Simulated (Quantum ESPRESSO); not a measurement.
# Magnetic state of LiCuO2 from several starts, part 3 of 3

A self-consistent run ends on one state, which hangs on the start. Several orders of LiCuO2 are started in Quantum ESPRESSO and their energies compared.

Quantum ESPRESSO 7.5; PBE; plane waves with GBRV 1.5 PBE potentials, no spin-orbit coupling.

So far, absolute magnetization (μB): step 2 (run 1, typed as ferro +) 1.98.

### Step 6. Run 5, typed as no spin polarisation

pw.in

```
&CONTROL
  calculation = 'scf'
  prefix = 'pwscf'
  outdir = './tmp'
  pseudo_dir = './pseudo'
  disk_io = 'nowf'
  tprnfor = .true.
  tstress = .true.
/
&SYSTEM
  ibrav = 0
  nat = 4
  ntyp = 3
  ecutwfc = 40
  ecutrho = 280
  nbnd = 25
  occupations = 'smearing'
  smearing = 'fd'
  degauss = 0.00734986
/
&ELECTRONS
  conv_thr = 8d-09
  electron_maxstep = 150
  mixing_beta = 0.3
/
ATOMIC_SPECIES
Li      6.9400 li_pbe_v1.4.uspp.F.UPF
Cu     63.5460 cu_pbe_v1.2.uspp.F.UPF
O      15.9990 o_pbe_v1.2.uspp.F.UPF
CELL_PARAMETERS bohr
   5.6095793695    0.0000000000    0.0000000000
  -2.8047896849    4.8580382385    0.0000000000
   0.0000000000    0.0000000000    9.6195563511
ATOMIC_POSITIONS crystal
Li      0.0000000000    0.0000000000    0.5964750000
Cu      0.3333333300    0.6666666700    0.0274570000
O       0.6666666700    0.3333333300    0.7997630000
O       0.0000000000    0.0000000000    0.2253050000
K_POINTS automatic
8 8 4 0 0 0
```

Started as:

```console
> OMP_NUM_THREADS=1 mpirun -n 2 pw.x -nk 2 -in pw.in > pw.out
```

Log:

```text
     [... lines left out ...]
Program PWSCF v.7.5 starts
     [... lines left out ...]
     number of atoms/cell      =            4
     [... lines left out ...]
     number of electrons       =        34.00
     number of Kohn-Sham states=           25
     kinetic-energy cutoff     =      40.0000  Ry
     charge density cutoff     =     280.0000  Ry
     scf convergence threshold =      8.0E-09
     [... lines left out ...]
      6 Sym. Ops. (no inversion) found
     [... lines left out ...]
     number of k points=    35  Fermi-Dirac smearing, width (Ry)=  0.0073
     [... lines left out ...]
     iteration # 14     ecut=    40.00 Ry     beta= 0.30
     [... lines left out ...]
     the Fermi energy is     7.3725 ev
!    total energy              =    -482.84088338 Ry
     estimated scf accuracy    <          1.5E-09 Ry
     smearing contrib. (-TS)   =      -0.01157446 Ry
     [... lines left out ...]
     convergence has been achieved in  14 iterations
     [... lines left out ...]
     Total force =     0.022284     Total SCF correction =     0.000279
     [... lines left out ...]
          total   stress  (Ry/bohr**3)                   (kbar)     P=        4.58
     [... lines left out ...]
```

Elapsed: 11 s, on 2 MPI ranks of Arm Neoverse V2, shared host; peak memory 0.19 GiB.

This step gave:

```
smearing term TS : 0.1575 eV
pressure         : 0.4581 GPa
final state      : non-magnetic (no spin polarisation)
```

### Step 7. An input with a fault

One input was spoiled on purpose, to see how the program answers.

Edit pw.in of step 6 so:

```diff
@@ -15,3 +15,3 @@
   ecutrho = 280
-  nbnd = 25
+  nbnd = 26
   occupations = 'smearing'
@@ -19,2 +19,6 @@
   degauss = 0.00734986
+  nspin = 2
+  starting_magnetization(1) = 0
+  starting_magnetization(2) = 0.0526
+  starting_magnetization(3) = 0
 /
@@ -22,3 +26,3 @@
   conv_thr = 8d-09
-  electron_maxstep = 150
+  electron_maxstep = 6
   mixing_beta = 0.3
@@ -29,6 +33,6 @@
 O      15.9990 o_pbe_v1.2.uspp.F.UPF
-CELL_PARAMETERS bohr
-   5.6095793695    0.0000000000    0.0000000000
-  -2.8047896849    4.8580382385    0.0000000000
-   0.0000000000    0.0000000000    9.6195563511
+CELL_PARAMETERS angstrom
+   2.9684615651    0.0000000000    0.0000000000
+  -1.4842307826    2.5707631255    0.0000000000
+   0.0000000000    0.0000000000    5.0904500000
 ATOMIC_POSITIONS crystal
```

Log:

```text
     [... lines left out ...]
Program PWSCF v.7.5 starts
     [... lines left out ...]
     number of atoms/cell      =            4
     [... lines left out ...]
     number of electrons       =        34.00
     number of Kohn-Sham states=           26
     kinetic-energy cutoff     =      40.0000  Ry
     charge density cutoff     =     280.0000  Ry
     scf convergence threshold =      8.0E-09
     [... lines left out ...]
      6 Sym. Ops. (no inversion) found
     [... lines left out ...]
     number of k points=    35  Fermi-Dirac smearing, width (Ry)=  0.0073
     [... lines left out ...]
     iteration #  6     ecut=    40.00 Ry     beta= 0.30
     [... lines left out ...]
     estimated scf accuracy    <       0.07804788 Ry
     total magnetization       =     1.22 Bohr mag/cell
     absolute magnetization    =     1.24 Bohr mag/cell
     [... lines left out ...]
     convergence NOT achieved after   6 iterations: stopping
[key lines of the parts left out:]
total energy              =    -482.83427684 Ry
```

It took 9.1 s on 2 MPI ranks; peak memory 0.21 GiB.

Residual by cycle:

cycle, log10 residual and a bar from the least value:
```
        1        2.0 ##############################
        2        1.8 ###########################
        3        0.9 ################
        4        0.0 #####
        5       -0.5 
        6        0.0 ######
```

No converged result was reached; the numbers in the log don't describe the system.

After 6 cycles the residual stands at 1.1. The cap of 6 cycles in the input ended the loop.

The fault put into the input: too few SCF iterations.

### Step 8. Ranking

An order is kept where moments of 0.15 μB or more survive with the typed signs; meshes match where a doubled cell samples the same k points as the first cell.

Orders:

| start | final state | typed order kept | energy over the lowest (meV a seeded atom) | largest site moment (μB) | net moment (μB a cell of the first run) | mesh matched | CPU time (s) |
| --- | --- | --- | --- | --- | --- | --- | --- |
| ferro + | ferromagnetic | yes | 4.324 | 0.8858 | 1.888 | yes | 44.5 |
| antiferro q=(0,1/2,0) +- | antiferromagnetic | yes | 70.99 | 0.8097 | 0 | yes | 298.2 |
| antiferro q=(0,0,1/2) +- | antiferromagnetic | yes | 0 | 0.8892 | 0 | yes | 149.8 |
| antiferro q=(0,1/2,1/2) +- | antiferromagnetic | yes | 73.36 | 0.8081 | 0 | no | 404.2 |
| no spin polarisation | non-magnetic | - | 154.8 | 0 | 0 | yes | 21.81 |

### Step 9. The lowest state again, with its states saved

pw.in

```
&CONTROL
  calculation = 'scf'
  prefix = 'pwscf'
  outdir = './tmp'
  pseudo_dir = './pseudo'
  disk_io = 'low'
  tprnfor = .true.
  tstress = .true.
/
&SYSTEM
  ibrav = 0
  celldm(1) = 8
  nat = 8
  ntyp = 4
  ecutwfc = 40
  ecutrho = 280
  nbnd = 50
  occupations = 'smearing'
  smearing = 'fd'
  degauss = 0.00734986
  nspin = 2
  starting_magnetization(1) = 0
  starting_magnetization(2) = 0.0526
  starting_magnetization(3) = -0.0526
  starting_magnetization(4) = 0
/
&ELECTRONS
  conv_thr = 1.6d-08
  electron_maxstep = 150
  mixing_beta = 0.3
/
ATOMIC_SPECIES
Li      6.9400 li_pbe_v1.4.uspp.F.UPF
Cu1    63.5460 cu_pbe_v1.2.uspp.F.UPF
Cu2    63.5460 cu_pbe_v1.2.uspp.F.UPF
O      15.9990 o_pbe_v1.2.uspp.F.UPF
CELL_PARAMETERS alat
   0.7011974211896    0.0000000000000    0.0000000000000
  -0.3505987106066    0.6072547798102    0.0000000000000
   0.0000000000000    0.0000000000000    2.4048890877753
ATOMIC_POSITIONS crystal
Li      0.0000000000    0.0000000000    0.2982375000
Li      0.0000000000    0.0000000000    0.7982375000
Cu1     0.3333333300    0.6666666700    0.0137285000
Cu2     0.3333333300    0.6666666700    0.5137285000
O       0.6666666700    0.3333333300    0.3998815000
O       0.6666666700    0.3333333300    0.8998815000
O       0.0000000000    0.0000000000    0.1126525000
O       0.0000000000    0.0000000000    0.6126525000
K_POINTS automatic
8 8 2 0 0 0
```

Log:

```text
     [... lines left out ...]
Program PWSCF v.7.5 starts
     [... lines left out ...]
     number of atoms/cell      =            8
     [... lines left out ...]
     number of electrons       =        68.00
     number of Kohn-Sham states=           50
     kinetic-energy cutoff     =      40.0000  Ry
     charge density cutoff     =     280.0000  Ry
     scf convergence threshold =      1.6E-08
     [... lines left out ...]
      6 Sym. Ops. (no inversion) found
     [... lines left out ...]
     number of k points=    20  Fermi-Dirac smearing, width (Ry)=  0.0073
     [... lines left out ...]
     iteration # 21     ecut=    40.00 Ry     beta= 0.30
     [... lines left out ...]
     Magnetic moment per site  (integrated on atomic sphere of radius R)
     atom   1 (R=0.184)  charge=  2.1186  magn= -0.0040
     atom   2 (R=0.184)  charge=  2.1186  magn=  0.0040
     atom   3 (R=0.194)  charge= 16.4211  magn=  0.8892
     atom   4 (R=0.194)  charge= 16.4211  magn= -0.8892
     atom   5 (R=0.184)  charge=  5.1693  magn= -0.3673
     atom   6 (R=0.184)  charge=  5.1693  magn=  0.3673
     atom   7 (R=0.184)  charge=  5.1394  magn=  0.5203
     atom   8 (R=0.184)  charge=  5.1394  magn= -0.5203
     [... lines left out ...]
     the Fermi energy is     7.3670 ev
!    total energy              =    -965.70452816 Ry
     estimated scf accuracy    <          8.2E-09 Ry
     smearing contrib. (-TS)   =      -0.00436306 Ry
     [... lines left out ...]
     total magnetization       =    -0.00 Bohr mag/cell
     absolute magnetization    =     3.94 Bohr mag/cell
     convergence has been achieved in  21 iterations
     [... lines left out ...]
     Total force =     0.007596     Total SCF correction =     0.000171
     [... lines left out ...]
          total   stress  (Ry/bohr**3)                   (kbar)     P=        6.78
     [... lines left out ...]
```

Elapsed: 76 s, on 2 MPI ranks; peak memory 0.41 GiB; 2.5 min of CPU time.

Read from the output:

- smearing term TS: 0.05936 eV
- pressure: 0.6777 GPa
- magnetization: 0 μB
- absolute magnetization: 3.945 μB
- final state: antiferromagnetic
- largest moment: 0.8892 μB

### Step 10. Another way to count moments

projwfc.x projects the saved states on orthogonalised atomic orbitals of the pseudopotential files.

Log:

```text
[banner, memory and clock lines left out]
Program PROJWFC v.7.5 starts

     [... lines left out ...]
     IMPORTANT: XC functional enforced from input :
     Exchange-correlation= PBE
                           (   1   4   3   4   0   0   0)
     Any further DFT definition will be discarded
     Please, verify this is what you really want

     G-vector sticks info

     Check: negative core charge=   -0.000003

     Gaussian broadening (read from input): ngauss,degauss=   0    0.010000

     Calling projwave ....

  Problem Sizes
  natomwfc =           52
  nbnd     =           50
  nkstot   =           40
  npwx     =         2262
  nkb      =          106

     Atomic states used for projection
     (read from pseudopotential files):

     state #   1: atom   1 (Li ), wfc  1 (l=0 m= 1)
     state #   2: atom   1 (Li ), wfc  2 (l=0 m= 1)
     state #   3: atom   1 (Li ), wfc  3 (l=1 m= 1)
     state #   4: atom   1 (Li ), wfc  3 (l=1 m= 2)
     state #   5: atom   1 (Li ), wfc  3 (l=1 m= 3)
     state #   6: atom   2 (Li ), wfc  1 (l=0 m= 1)
     state #   7: atom   2 (Li ), wfc  2 (l=0 m= 1)
     state #   8: atom   2 (Li ), wfc  3 (l=1 m= 1)
     state #   9: atom   2 (Li ), wfc  3 (l=1 m= 2)
     state #  10: atom   2 (Li ), wfc  3 (l=1 m= 3)
     state #  11: atom   3 (Cu1), wfc  1 (l=0 m= 1)
     state #  12: atom   3 (Cu1), wfc  2 (l=1 m= 1)
     state #  13: atom   3 (Cu1), wfc  2 (l=1 m= 2)
     state #  14: atom   3 (Cu1), wfc  2 (l=1 m= 3)
     state #  15: atom   3 (Cu1), wfc  3 (l=2 m= 1)
     state #  16: atom   3 (Cu1), wfc  3 (l=2 m= 2)
     state #  17: atom   3 (Cu1), wfc  3 (l=2 m= 3)
     state #  18: atom   3 (Cu1), wfc  3 (l=2 m= 4)
     state #  19: atom   3 (Cu1), wfc  3 (l=2 m= 5)
     state #  20: atom   3 (Cu1), wfc  4 (l=0 m= 1)
     state #  21: atom   3 (Cu1), wfc  5 (l=1 m= 1)
     state #  22: atom   3 (Cu1), wfc  5 (l=1 m= 2)
     state #  23: atom   3 (Cu1), wfc  5 (l=1 m= 3)
     state #  24: atom   4 (Cu2), wfc  1 (l=0 m= 1)
     state #  25: atom   4 (Cu2), wfc  2 (l=1 m= 1)
     state #  26: atom   4 (Cu2), wfc  2 (l=1 m= 2)
     state #  27: atom   4 (Cu2), wfc  2 (l=1 m= 3)
     state #  28: atom   4 (Cu2), wfc  3 (l=2 m= 1)
     state #  29: atom   4 (Cu2), wfc  3 (l=2 m= 2)
     state #  30: atom   4 (Cu2), wfc  3 (l=2 m= 3)
     state #  31: atom   4 (Cu2), wfc  3 (l=2 m= 4)
     state #  32: atom   4 (Cu2), wfc  3 (l=2 m= 5)
     state #  33: atom   4 (Cu2), wfc  4 (l=0 m= 1)
     state #  34: atom   4 (Cu2), wfc  5 (l=1 m= 1)
     state #  35: atom   4 (Cu2), wfc  5 (l=1 m= 2)
     state #  36: atom   4 (Cu2), wfc  5 (l=1 m= 3)
     state #  37: atom   5 (O  ), wfc  1 (l=0 m= 1)
     state #  38: atom   5 (O  ), wfc  2 (l=1 m= 1)
     state #  39: atom   5 (O  ), wfc  2 (l=1 m= 2)
     state #  40: atom   5 (O  ), wfc  2 (l=1 m= 3)
     state #  41: atom   6 (O  ), wfc  1 (l=0 m= 1)
     state #  42: atom   6 (O  ), wfc  2 (l=1 m= 1)
     state #  43: atom   6 (O  ), wfc  2 (l=1 m= 2)
     state #  44: atom   6 (O  ), wfc  2 (l=1 m= 3)
     state #  45: atom   7 (O  ), wfc  1 (l=0 m= 1)
     state #  46: atom   7 (O  ), wfc  2 (l=1 m= 1)
     state #  47: atom   7 (O  ), wfc  2 (l=1 m= 2)
     state #  48: atom   7 (O  ), wfc  2 (l=1 m= 3)
     state #  49: atom   8 (O  ), wfc  1 (l=0 m= 1)
     state #  50: atom   8 (O  ), wfc  2 (l=1 m= 1)
     state #  51: atom   8 (O  ), wfc  2 (l=1 m= 2)
     state #  52: atom   8 (O  ), wfc  2 (l=1 m= 3)

 [... projections of the bands left out ...]

Lowdin Charges:

     Atom #   1: total charge =   2.8683, s =  2.1474, p =  0.7210, d =  0.0000,
                 spin up      =   1.4313, s =  1.0728,
                 spin up      =   1.4313, p =  0.3585, pz=  0.1447, px=  0.1069, py=  0.1069,
                 spin up      =   1.4313, d =  0.0000, dz2=  0.0000, dxz=  0.0000, dyz=  0.0000, dx2-y2=  0.0000, dxy=  0.0000,
                 spin down    =   1.4370, s =  1.0746,
                 spin down    =   1.4370, p =  0.3624, pz=  0.1419, px=  0.1102, py=  0.1102,
[...]
spin up      =   1.4370, p =  0.3624, pz=  0.1419, px=  0.1102, py=  0.1102,
                 spin up      =   1.4370, d =  0.0000, dz2=  0.0000, dxz=  0.0000, dyz=  0.0000, dx2-y2=  0.0000, dxy=  0.0000,
                 spin down    =   1.4313, s =  1.0728,
                 spin down    =   1.4313, p =  0.3585, pz=  0.1447, px=  0.1069, py=  0.1069,
                 spin down    =   1.4313, d =  0.0000, dz2=  0.0000, dxz=  0.0000, dyz=  0.0000, dx2-y2=  0.0000, dxy=  0.0000,
                 polarization =   0.0057, s =  0.0018, p =  0.0039, d =  0.0000,
     Atom #   3: total charge =  18.4470, s =  2.3898, p =  7.0047, d =  9.0524,
                 spin up      =   9.6199, s =  1.1853,
                 spin up      =   9.6199, p =  3.4868, pz=  1.1565, px=  1.1651, py=  1.1651,
                 spin up      =   9.6199, d =  4.9477, dz2=  0.9911, dxz=  0.9894, dyz=  0.9894, dx2-y2=  0.9890, dxy=  0.9890,
                 spin down    =   8.8271, s =  1.2045,
                 spin down    =   8.8271, p =  3.5179, pz=  1.1646, px=  1.1767, py=  1.1767,
                 spin down    =   8.8271, d =  4.1047, dz2=  0.9755, dxz=  0.7307, dyz=  0.7307, dx2-y2=  0.8339, dxy=  0.8339,
                 polarization =   0.7928, s = -0.0191, p = -0.0311, d =  0.8431,
     Atom #   4: total charge =  18.4470, s =  2.3898, p =  7.0047, d =  9.0524,
                 spin up      =   8.8271, s =  1.2045,
                 spin up      =   8.8271, p =  3.5179, pz=  1.1646, px=  1.1767, py=  1.1767,
                 spin up      =   8.8271, d =  4.1047, dz2=  0.9755, dxz=  0.7307, dyz=  0.7307, dx2-y2=  0.8338, dxy=  0.8338,
                 spin down    =   9.6199, s =  1.1853,
                 spin down    =   9.6199, p =  3.4868, pz=  1.1565, px=  1.1651, py=  1.1651,
                 spin down    =   9.6199, d =  4.9478, dz2=  0.9911, dxz=  0.9894, dyz=  0.9894, dx2-y2=  0.9890, dxy=  0.9890,
                 polarization =  -0.7928, s =  0.0191, p =  0.0311, d = -0.8431,
     Atom #   5: total charge =   6.3393, s =  1.6143, p =  4.7250, d =  0.0000,
                 spin up      =   2.9450, s =  0.7976,
                 spin up      =   2.9450, p =  2.1475, pz=  0.7085, px=  0.7195, py=  0.7195,
                 spin up      =   2.9450, d =  0.0000, dz2=  0.0000, dxz=  0.0000, dyz=  0.0000, dx2-y2=  0.0000, dxy=  0.0000,
                 spin down    =   3.3943, s =  0.8167,
                 spin down    =   3.3943, p =  2.5776, pz=  0.8675, px=  0.8550, py=  0.8550,
                 spin down    =   3.3943, d =  0.0000, dz2=  0.0000, dxz=  0.0000, dyz=  0.0000, dx2-y2=  0.0000, dxy=  0.0000,
                 polarization =  -0.4492, s = -0.0191, p = -0.4301, d =  0.0000,
     Atom #   6: total charge =   6.3393, s =  1.6143, p =  4.7250, d =  0.0000,
                 spin up      =   3.3943, s =  0.8167,
                 spin up      =   3.3943, p =  2.5775, pz=  0.8675, px=  0.8550, py=  0.8550,
                 spin up      =   3.3943, d =  0.0000, dz2=  0.0000, dxz=  0.0000, dyz=  0.0000, dx2-y2=  0.0000, dxy=  0.0000,
                 spin down    =   2.9450, s =  0.7976,
                 spin down    =   2.9450, p =  2.1475, pz=  0.7085, px=  0.7195, py=  0.7195,
                 spin down    =   2.9450, d =  0.0000, dz2=  0.0000, dxz=  0.0000, dyz=  0.0000, dx2-y2=  0.0000, dxy=  0.0000,
                 polarization =   0.4492, s =  0.0191, p =  0.4301, d =  0.0000,
     Atom #   7: total charge =   6.2690, s =  1.6402, p =  4.6288, d =  0.0000,
                 spin up      =   3.4527, s =  0.8309,
                 spin up      =   3.4527, p =  2.6219, pz=  0.8849, px=  0.8685, py=  0.8685,
                 spin up      =   3.4527, d =  0.0000, dz2=  0.0000, dxz=  0.0000, dyz=  0.0000, dx2-y2=  0.0000, dxy=  0.0000,
                 spin down    =   2.8163, s =  0.8094,
                 spin down    =   2.8163, p =  2.0069, pz=  0.7170, px=  0.6450, py=  0.6450,
                 spin down    =   2.8163, d =  0.0000, dz2=  0.0000, dxz=  0.0000, dyz=  0.0000, dx2-y2=  0.0000, dxy=  0.0000,
                 polarization =   0.6364, s =  0.0215, p =  0.6149, d =  0.0000,
     Atom #   8: total charge =   6.2691, s =  1.6402, p =  4.6288, d =  0.0000,
                 spin up      =   2.8163, s =  0.8094,
                 spin up      =   2.8163, p =  2.0069, pz=  0.7170, px=  0.6450, py=  0.6450,
                 spin up      =   2.8163, d =  0.0000, dz2=  0.0000, dxz=  0.0000, dyz=  0.0000, dx2-y2=  0.0000, dxy=  0.0000,
                 spin down    =   3.4528, s =  0.8309,
                 spin down    =   3.4528, p =  2.6219, pz=  0.8849, px=  0.8685, py=  0.8685,
                 spin down    =   3.4528, d =  0.0000, dz2=  0.0000, dxz=  0.0000, dyz=  0.0000, dx2-y2=  0.0000, dxy=  0.0000,
                 polarization =  -0.6364, s = -0.0215, p = -0.6149, d =  0.0000,
     Spilling Parameter:   0.0022
```

Wall time 2.1 s (2 MPI ranks); peak memory 0.15 GiB.

| atom | moment in the sphere (μB) | Löwdin moment (μB) | Löwdin charge (e) |
| --- | --- | --- | --- |
| Li1 | -0.004 | -0.006 | 2.868 |
| Li2 | 0.004 | 0.006 | 2.868 |
| Cu3 | 0.889 | 0.793 | 18.447 |
| Cu4 | -0.889 | -0.793 | 18.447 |
| O5 | -0.367 | -0.449 | 6.339 |
| O6 | 0.367 | 0.449 | 6.339 |
| O7 | 0.520 | 0.636 | 6.269 |
| O8 | -0.520 | -0.636 | 6.269 |

### Step 11. Results

```yaml
lowest_state_found: antiferromagnetic (from antiferro q=(0,0,1/2) +-)
largest_site_moment: 0.889 μB
next_state_with_moments: ferromagnetic, 4.32 meV a seeded atom higher
state_without_moments: 155 meV a seeded atom higher
```

The smearing terms TS of the orders run from 30 to 52 meV a seeded atom, so the differences would change at a smaller width: an order with a larger TS is lowered more by the smearing. The k meshes of the cells are not all equivalent, which blurs small differences. The largest moment reads 0.89 μB in the sphere and 0.79 μB by Löwdin projection; a site moment hangs on how space is shared out. This is the lowest of 5 collinear or spinless starts, no proof of the ground state. Energies are free energies at an electronic temperature of 1160 K, which lowers moments and differences where the moments are itinerant. No Hubbard term acts here. In such compounds local and semilocal functionals without one often delocalise the d electrons, and can shrink or lose moments and miss the size, sign and order of the couplings. The smearing term is large for its width, so states at the Fermi level are partly filled: at this level the cell is a metal or has a gap of a few widths at most.

[Logs and program files are shortened in this print: banners, set-up blocks, solver, clock and traceback lines can be left out without a mark of their own.]

[Logs are printed without paths, hosts, clocks, repeated set-up lines and the standing remarks that a program may print on its own settings, such as how far it seeks lower states.]

[Hosts, paths, dates, database ids (printed as entryN), source tags and the programs' standing remarks are cut or masked in the printed files.]

[Where a cell is said to come from a database of computed structures, the database is the Materials Project.]
